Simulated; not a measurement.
# Charge state 0 of Ag_Li in LiF (Fm-3m)

One charge state (0) of a substitutional impurity in LiF (Fm-3m), run in a cell of 54 host atoms with 1 Li taken out and 1 Ag put in.

Program: an electronic-structure code. Level of theory: plane-wave PAW DFT, PBEsol; relaxation and single points of a defect supercell. Results are calculated unless marked as measured.

## Step 1: Set-up

The cell holds 54 atoms: 26 Li, 27 F and 1 Ag. Cell: a = 8.499 Å, b = 8.499 Å, c = 8.499 Å, α = 60.0°, β = 60.0°, γ = 60.0°. It derives from LiF (space group Fm-3m). Nearest the centre at fractional (0.667, 0.667, 0.333): Ag51 at 0.00 Å, F28 at 2.00 Å, F34 at 2.00 Å, F32 at 2.00 Å, F44 at 2.00 Å, F46 at 2.00 Å, F50 at 2.00 Å, Li13 at 2.83 Å.

Screening for the image-charge correction: ε∞ = 2.09, ε0 = 9.46, from a response run on this crystal (DFPT, PBEsol) at that run's own cell.

The cell's shortest repeat is 8.5 Å.

## Step 2: Geometry, PBEsol

Random displacements of about 0.05 Å break the site symmetry at the start, so that the relaxation can reach a distorted minimum if there is one. Forces are taken at one point at (¼, ¼, ¼).

Contents of q0.relax/input.yaml:

```yaml
crystal:
  lattice:
    - [0.0, 6.00988155, 6.00988155]
    - [6.00988155, 0.0, 6.00988155]
    - [6.00988155, 6.00988155, 0.0]
  atoms:
    - { symbol: Li, position: [0.0, 0.0, 0.0] }
    - { symbol: F, position: [0.16666667, 0.16666667, 0.16666667] }
    - { symbol: Li, position: [0.0, 0.0, 0.33333333] }
    - { symbol: F, position: [0.16666667, 0.16666667, 0.5] }
    - { symbol: Li, position: [0.0, 0.0, 0.66666667] }
    - { symbol: F, position: [0.16666667, 0.16666667, 0.83333333] }
    - { symbol: Li, position: [0.0, 0.33333333, 0.0] }
    - { symbol: F, position: [0.16666667, 0.5, 0.16666667] }
    - { symbol: Li, position: [0.0, 0.33333333, 0.33333333] }
    - { symbol: F, position: [0.16666667, 0.5, 0.5] }
    - { symbol: Li, position: [0.0, 0.33333333, 0.66666667] }
    - { symbol: F, position: [0.16666667, 0.5, 0.83333333] }
    - { symbol: Li, position: [0.0, 0.66666667, 0.0] }
    - { symbol: F, position: [0.16666667, 0.83333333, 0.16666667] }
    - { symbol: Li, position: [0.0, 0.66666667, 0.33333333] }
    - { symbol: F, position: [0.16666667, 0.83333333, 0.5] }
    - { symbol: Li, position: [0.0, 0.66666667, 0.66666667] }
    - { symbol: F, position: [0.16666667, 0.83333333, 0.83333333] }
    - { symbol: Li, position: [0.33333333, 0.0, 0.0] }
    - { symbol: F, position: [0.5, 0.16666667, 0.16666667] }
    - { symbol: Li, position: [0.33333333, 0.0, 0.33333333] }
    - { symbol: F, position: [0.5, 0.16666667, 0.5] }
    - { symbol: Li, position: [0.33333333, 0.0, 0.66666667] }
    - { symbol: F, position: [0.5, 0.16666667, 0.83333333] }
    - { symbol: Li, position: [0.33333333, 0.33333333, 0.0] }
    - { symbol: F, position: [0.5, 0.5, 0.16666667] }
    - { symbol: Li, position: [0.33333333, 0.33333333, 0.33333333] }
    - { symbol: F, position: [0.5, 0.5, 0.5] }
    - { symbol: Li, position: [0.33333333, 0.33333333, 0.66666667] }
    - { symbol: F, position: [0.5, 0.5, 0.83333333] }
    - { symbol: Li, position: [0.33333333, 0.66666667, 0.0] }
    - { symbol: F, position: [0.5, 0.83333333, 0.16666667] }
    - { symbol: Li, position: [0.33333333, 0.66666667, 0.33333333] }
    - { symbol: F, position: [0.5, 0.83333333, 0.5] }
    - { symbol: Li, position: [0.33333333, 0.66666667, 0.66666667] }
    - { symbol: F, position: [0.5, 0.83333333, 0.83333333] }
    - { symbol: Li, position: [0.66666667, 0.0, 0.0] }
    - { symbol: F, position: [0.83333333, 0.16666667, 0.16666667] }
    - { symbol: Li, position: [0.66666667, 0.0, 0.33333333] }
    - { symbol: F, position: [0.83333333, 0.16666667, 0.5] }
    - { symbol: Li, position: [0.66666667, 0.0, 0.66666667] }
    - { symbol: F, position: [0.83333333, 0.16666667, 0.83333333] }
    - { symbol: Li, position: [0.66666667, 0.33333333, 0.0] }
    - { symbol: F, position: [0.83333333, 0.5, 0.16666667] }
    - { symbol: Li, position: [0.66666667, 0.33333333, 0.33333333] }
    - { symbol: F, position: [0.83333333, 0.5, 0.5] }
    - { symbol: Li, position: [0.66666667, 0.33333333, 0.66666667] }
    - { symbol: F, position: [0.83333333, 0.5, 0.83333333] }
    - { symbol: Li, position: [0.66666667, 0.66666667, 0.0] }
    - { symbol: F, position: [0.83333333, 0.83333333, 0.16666667] }
    - { symbol: Ag, position: [0.66666667, 0.66666667, 0.33333333] }
    - { symbol: F, position: [0.83333333, 0.83333333, 0.5] }
    - { symbol: Li, position: [0.66666667, 0.66666667, 0.66666667] }
    - { symbol: F, position: [0.83333333, 0.83333333, 0.83333333] }
  host:
    repeats: [3, 3, 3]
    atoms:
      - { symbol: Li, position: [0.0, 0.0, 0.0] }
      - { symbol: F, position: [0.5, 0.5, 0.5] }
basis:
  ecutwfc: 420
  xc_grid: 2
hamiltonian:
  xc: pbesol
  pseudopotentials: { kind: paw, paw: { folder: soft_1 }, xc_functional: pbe }
kpoints:
  mp_grid: { grid: [1, 1, 1], shift: [0.25, 0.25, 0.25] }
scf:
  occupations: { method: fixed }
  max_iter: 100
output:
  forces: true
  charged_corrections:
    epsilon: 2.09
    static_epsilon: 9.46
    defect_position: [0.666667, 0.666667, 0.333333]
relax:
  f_tol: 0.02
  max_steps: 80
  random_displacement: { amplitude: 0.05, seed: 1378 }
checkpoint:
  write: "../q0.relax.run"
  compress: false
  write_wavefunctions: true
  write_every: 100000
```

Started as:

```bash
dft run input.yaml --threads 4 --pin off --max-ram 7536MiB --backend cpu --events-out ev --progress --plain --runs-dir out
```

Numbers of over 12 decimals in the logs are rounded to 6 here.

What it wrote:

```text
[... repeated set-up lines and file paths are left out, and long positions are rounded to six places ...]
Engine: dft, aarch64-unknown-linux-gnu
Pseudopotentials: kind: paw
Pseudopotential: Li, paw, valence charge 3, recommended cutoff 420 eV (normal), soft_1/Li.paw
Pseudopotential: F, paw, valence charge 7, recommended cutoff 420 eV (normal), soft_1/F.paw
Pseudopotential: Ag, paw, valence charge 19, recommended cutoff 420 eV (normal), soft_1/Ag.paw
Functional definition: PBEsol
  exchange = pbesol_x
  correlation = pbesol_c
Crystal: 54 atoms, lattice volume = 434.138 Å³
Basis set: ecut = 420 eV, 8441 PW (Γ), exchange–correlation on 120×120×120 points (8 copies of the dense FFT grid, shifted against one another)
Bands: 197, of which v1, the nominal top of the filled ones, is band 143 counted from 1 (142 counted from 0)
Symmetry: 1 space group operations
k-points: 1
Non-local potential: Li, projectors of the file, l = 0: 3, l = 1: 2, l = 2: 1
Non-local potential: F, projectors of the file, l = 0: 2, l = 1: 2, l = 2: 1
Non-local potential: Ag, projectors of the file, l = 0: 3, l = 1: 2, l = 2: 2, l = 3: 1
PAW form: soft (Blöchl's): semilocal exchange-correlation on the pseudo side does not see the compensation charge
PAW frozen core: F, regenerated for the run's functional, and the local potential with it (the file was generated under x = pbe(κ = 0.804, μ = 0.219515), c = pbe(β = 0.066725))
PAW frozen core: Ag, regenerated for the run's functional, and the local potential with it (the file was generated under x = pbe(κ = 0.804, μ = 0.219515), c = pbe(β = 0.066725))
PAW one-centre angular grid: Li, 110 points (default); XC on 64 Gauss nodes
PAW one-centre angular grid: F, 110 points (default); XC on 64 Gauss nodes
PAW one-centre angular grid: Ag, 590 points (default); XC on 64 Gauss nodes
Initial density: superposition of atomic densities (chi_scale 0.1, normalization cell, long waves kept (reshape's long-wave potential 0.71 eV rms))
Initial wavefunctions: pseudopotential atomic-orbital guess
Functional: x = pbesol(κ = 0.804, μ = 0.123457), c = pbesol(β = 0.046)
SCF iter   1: F=—  HF=-34502.990753 eV  |F-HF|=—  |Δ(HF+E_count)|=         —  Δρ=1.13e-1  dr2=5.50e1  ethr=3.10e-3  ⟨swp⟩=5.0  Hψ=759  notcnv=0  defer=50
preconditioner: auto → Resta (q_TF=auto, 2.545 Å⁻¹)  ε∞=2.9  [insulator: Δε(μ)=5.264 eV  Ē_g=19.673 eV  n_scr=112 (ndim 8)  ℏωp=26.8 eV  f_vac=0.000  ε∞_Penn≈2.9]
SCF iter   2: F=—  HF=-34487.120925 eV  |F-HF|=—  |Δ(HF+E_count)|=    1.59e1  Δρ=3.83e-2  dr2=6.15e0  ethr=3.10e-3  ⟨swp⟩=3.0  Hψ=371  notcnv=0  defer=46
SCF iter   3: F=—  HF=-34486.536863 eV  |F-HF|=—  |Δ(HF+E_count)|=   5.84e-1  Δρ=1.63e-2  dr2=9.87e-1  ethr=2.15e-3  ⟨swp⟩=2.0  Hψ=294  notcnv=0  defer=51
SCF iter   4: F=—  HF=-34486.531823 eV  |F-HF|=—  |Δ(HF+E_count)|=   5.04e-3  Δρ=6.11e-3  dr2=1.37e-1  ethr=3.45e-4  ⟨swp⟩=2.0  Hψ=350  notcnv=0  defer=52
SCF iter   5: F=—  HF=-34486.524134 eV  |F-HF|=—  |Δ(HF+E_count)|=   7.69e-3  Δρ=1.50e-3  dr2=8.17e-3  ethr=4.80e-5  ⟨swp⟩=2.0  Hψ=293  notcnv=0  defer=52
SCF iter   6: F=—  HF=-34486.526760 eV  |F-HF|=—  |Δ(HF+E_count)|=   2.63e-3  Δρ=3.52e-4  dr2=4.39e-4  ethr=2.85e-6  ⟨swp⟩=2.0  Hψ=240  notcnv=0  defer=52
SCF iter   7: F=—  HF=-34486.526826 eV  |F-HF|=—  |Δ(HF+E_count)|=   6.51e-5  Δρ=3.06e-4  dr2=2.27e-4  ethr=1.53e-7  ⟨swp⟩=2.0  Hψ=294  notcnv=0  defer=52
SCF iter   8: F=-34486.526762 eV  HF=-34486.526765 eV  |F-HF|=2.70e-6  |Δ(HF+E_count)|=   6.06e-5  Δρ=4.22e-5  dr2=7.45e-6  ethr=3.50e-9  ⟨swp⟩=2.0  Hψ=607  notcnv=0
SCF 1 converged in 8 iterations: F = -34486.526762 eV  dr2 = 7.45e-6
  greatest PAW one-centre occupation: 1.001 electrons in one spin orbital (limit 2), on the Ag atom at site 50 (counted from 0), in its partial waves of l = 1
relax step   1: F+E_penalty+E_count = -34486.52676234 eV  Δ(F+E_penalty+E_count) = +0.000e0 eV  max|allowed force component| = 6.214e0 eV/Å  Δτ_max = 0.0000 Å  (8 SCF iters, dr2 threshold 1.00e-5 eV, accepted)
[... the SCF cycles and remarks between the steps are left out from here to the last step ...]
relax step   2: F+E_penalty+E_count = -34489.76013589 eV  Δ(F+E_penalty+E_count) = -3.233e0 eV  max|allowed force component| = 1.725e0 eV/Å  Δτ_max = 0.1880 Å  (6 SCF iters, dr2 threshold 1.00e-4 eV, accepted)
relax step   3: F+E_penalty+E_count = -34490.24937166 eV  Δ(F+E_penalty+E_count) = -4.892e-1 eV  max|allowed force component| = 1.241e-1 eV/Å  Δτ_max = 0.1056 Å  (6 SCF iters, dr2 threshold 1.00e-4 eV, accepted)
relax step   4: F+E_penalty+E_count = -34490.24077750 eV  Δ(F+E_penalty+E_count) = +8.594e-3 eV  max|allowed force component| = 1.236e-1 eV/Å  Δτ_max = 0.0437 Å  (7 SCF iters, dr2 threshold 9.63e-7 eV, rejected (line search))
relax step   5: F+E_penalty+E_count = -34490.26949458 eV  Δ(F+E_penalty+E_count) = -2.012e-2 eV  max|allowed force component| = 3.868e-2 eV/Å  Δτ_max = 0.0213 Å  (7 SCF iters, accepted)
relax step   6: F+E_penalty+E_count = -34490.26982359 eV  Δ(F+E_penalty+E_count) = -3.290e-4 eV  max|allowed force component| = 2.695e-2 eV/Å  Δτ_max = 0.0179 Å  (6 SCF iters, accepted)
SCF iter   1: F=—  HF=-34490.270910 eV  |F-HF|=—  |Δ(HF+E_count)|=         —  Δρ=1.58e-3  dr2=4.78e-3  ethr=1.55e-5  ⟨swp⟩=5.0  Hψ=361  notcnv=0  defer=52
SCF iter   2: F=—  HF=-34490.271102 eV  |F-HF|=—  |Δ(HF+E_count)|=   1.92e-4  Δρ=7.73e-4  dr2=1.04e-3  ethr=1.67e-6  ⟨swp⟩=2.0  Hψ=348  notcnv=0  defer=52
SCF iter   3: F=—  HF=-34490.271439 eV  |F-HF|=—  |Δ(HF+E_count)|=   3.37e-4  Δρ=1.31e-4  dr2=4.98e-5  ethr=3.64e-7  ⟨swp⟩=2.0  Hψ=295  notcnv=0  defer=48
SCF iter   4: F=—  HF=-34490.271761 eV  |F-HF|=—  |Δ(HF+E_count)|=   3.23e-4  Δρ=9.14e-5  dr2=1.93e-5  ethr=1.74e-8  ⟨swp⟩=2.0  Hψ=263  notcnv=0  defer=45
SCF iter   5: F=—  HF=-34490.271756 eV  |F-HF|=—  |Δ(HF+E_count)|=   4.89e-6  Δρ=1.47e-5  dr2=4.39e-7  ethr=6.76e-9  ⟨swp⟩=2.0  Hψ=258  notcnv=0  defer=45
SCF iter   6: F=-34490.271757 eV  HF=-34490.271757 eV  |F-HF|=2.44e-9  |Δ(HF+E_count)|=   5.69e-7  Δρ=2.56e-6  dr2=1.67e-8  ethr=3.50e-11  ⟨swp⟩=4.0  Hψ=489  notcnv=0
SCF 7 converged in 6 iterations: F = -34490.271757 eV  dr2 = 1.67e-8
relax step   7: F+E_penalty+E_count = -34490.27175704 eV  Δ(F+E_penalty+E_count) = -1.933e-3 eV  max|allowed force component| = 1.578e-2 eV/Å  Δτ_max = 0.0162 Å  (6 SCF iters, accepted)
NSCF: frozen V_eff on 1 k-points
the band table was solved once a step of the walk had ended and its energy, with any forces and stress, was formed, with the checks that follow a solve (937 applications of the Hamiltonian). They found nothing against the state; [...]
SCF converged after 6 iterations
Free energy (F): -34490.271757 eV
Harris-Foulkes:  -34490.271757 eV  (|F-HF|=2.44e-9)
Internal energy: -34490.271757 eV  (E = F + TS)
E sigma→0 (E₀):  -34490.271757 eV
Fermi energy:    4.661526 eV
--- Per-component energies (eV) ---
  E_band       = -3318.481264
  E_kinetic    = 6287.536507
  E_local      = -20374.991537  (includes V_loc(G=0)·N_el)
  E_nonlocal   = 1900.895773
  E_hartree    = 7478.820841
  E_xc         = -2467.549386
  E_vxc        = -3184.572863  (∫ρ·V_xc dr)
  E_paw        = -9835.752708  (= ΣΔE_a)
  E_vpaw       = -2905.024509  (= ΣTr[D̂ρ^β])
  E_aug_tail   = 0.026718  (compensation charges beyond the density's cutoff)
  E_ewald      = -17480.726658
  E_core_change = 1.468692  (= ΣΔE_core)
  E_smearing   = -0.000000  (= −TS)
  E_closure    = 0.000000  (closes the sum)
  Σ components = -34490.271757   (vs F -34490.271757, Δ=0.00e0)
--- Forces (eV/Å), atoms counted from 1 ---
  atom   1  Li    -0.00542318    -0.00723578    -0.00582097
  atom   2  F     -0.00059362     0.00200154    -0.00426164
  [... 25 atoms left out ...]
  atom  28  F     -0.00379039    -0.00710807    -0.00518987
  [... 3 atoms left out ...]
  atom  32  F     -0.00257667    -0.00360038    -0.00586476
  [... 1 atom left out ...]
  atom  34  F      0.00839406     0.00099800     0.00235929
  atom  35  Li    -0.00292794     0.00095939     0.00152575
  [... 8 atoms left out ...]
  atom  44  F     -0.00465613    -0.00711501    -0.00129015
  [... 1 atom left out ...]
  atom  46  F      0.00594476     0.00855337    -0.00024205
  atom  47  Li    -0.00134766     0.00103519    -0.00128069
  [... 2 atoms left out ...]
  atom  50  F     -0.00163608     0.00393048     0.00848750
  atom  51  Ag    -0.00074165    -0.00259673    -0.00149331
  [... 1 atom left out ...]
  atom  53  Li    -0.00720385    -0.00727613    -0.00083415
  [... 1 atom left out ...]
  max |Σ_I F_I| component: 4.55e-5 eV/Å
--- Band table (eV) ---
  k-point 0: bands = ["-84.2284", "-47.8340", "-47.8337", "-47.8336", [... 189 left out ...] "19.1503", "19.2621", "19.5278", "19.6159"]
--- Relaxed structure (7 steps of the walk, 6 accepted, 0 SCFs on fresh bases) ---
  F+E_penalty+E_count = -34490.27175704 eV   max|allowed force component| = 1.578e-2 eV/Å
  atoms:
    - { symbol: Li, position: [0.004346, 0.004809, -0.005211] }
    - { symbol: F, position: [0.166687, 0.167047, 0.165665] }
    [... 25 atoms left out ...]
    - { symbol: F, position: [0.479888, 0.480328, 0.518388] }
    [... 3 atoms left out ...]
    - { symbol: F, position: [0.479973, 0.853074, 0.145527] }
    [... 1 atom left out ...]
    - { symbol: F, position: [0.480364, 0.853819, 0.519076] }
    - { symbol: Li, position: [0.327582, 0.667152, 0.671195] }
    [... 8 atoms left out ...]
    - { symbol: F, position: [0.852685, 0.480190, 0.145612] }
    [... 1 atom left out ...]
    - { symbol: F, position: [0.853615, 0.480741, 0.518979] }
    - { symbol: Li, position: [0.666633, 0.328218, 0.671104] }
    [... 2 atoms left out ...]
    - { symbol: F, position: [0.853229, 0.854049, 0.146051] }
    - { symbol: Ag, position: [0.666821, 0.667017, 0.332375] }
    [... 1 atom left out ...]
    - { symbol: Li, position: [0.666723, 0.667118, 0.671242] }
    [... 1 atom left out ...]
```

Run time: 28 s. Hardware: 4 threads of Arm Neoverse V1, shared host; peak memory 0.84 GiB.

The steps of the relaxation:

```tsv
step	energy less that of the first step (eV)	largest force component (eV/Å)
1	0.0000	6.2135
2	-3.2334	1.7246
3	-3.7226	0.1241
4	-3.7140	0.1236
5	-3.7427	0.0387
6	-3.7431	0.0270
7	-3.7450	0.0158
```

Relaxation step 4 was tried and not accepted.

The atoms that moved most (Å, from the sites as typed, ahead of the random displacement, the mean shift of all atoms taken out):

```tsv
atom	dx	dy	dz	length
F46	0.002	0.243	0.004	0.243
F50	0.005	0.002	0.242	0.242
F34	0.242	0.003	0.003	0.242
F44	-0.242	-0.004	-0.005	0.242
F28	-0.004	-0.004	-0.241	0.241
F32	-0.004	-0.241	-0.004	0.241
Li11	0.001	0.054	0.001	0.054
Li1	0.002	0.001	0.053	0.053
```

The largest force component ends at 0.0158 eV/Å, within the tolerance of 0.02 eV/Å. The energy fell by 3.74 eV, counted from the randomly displaced start.

Neighbours of Ag51 at the end:

```tsv
atom	distance (Å)
F46	2.244
F50	2.244
F34	2.245
F44	2.245
F28	2.245
F32	2.246
Li13	2.879
Li47	2.879
Li53	2.880
Li9	2.880
Li21	2.880
Li15	2.880
Li37	2.881
Li39	2.881
Li45	2.881
Li35	2.881
```

[end of part 1 of 2]

[Logs are printed without paths, hosts, clocks, repeated set-up lines and the standing remarks that a program may print on its own settings, such as how far it seeks lower states.]

[Hosts, paths, dates, database ids (printed as entryN), source tags and the programs' standing remarks are cut or masked in the printed files.]

[A defect's name tells the site on which it was built; relaxed atoms can leave that site.]

[For some hosts the program warned that the k-mesh of the response run may be too coarse for force constants and the static dielectric constant; such warnings are not shown here.]
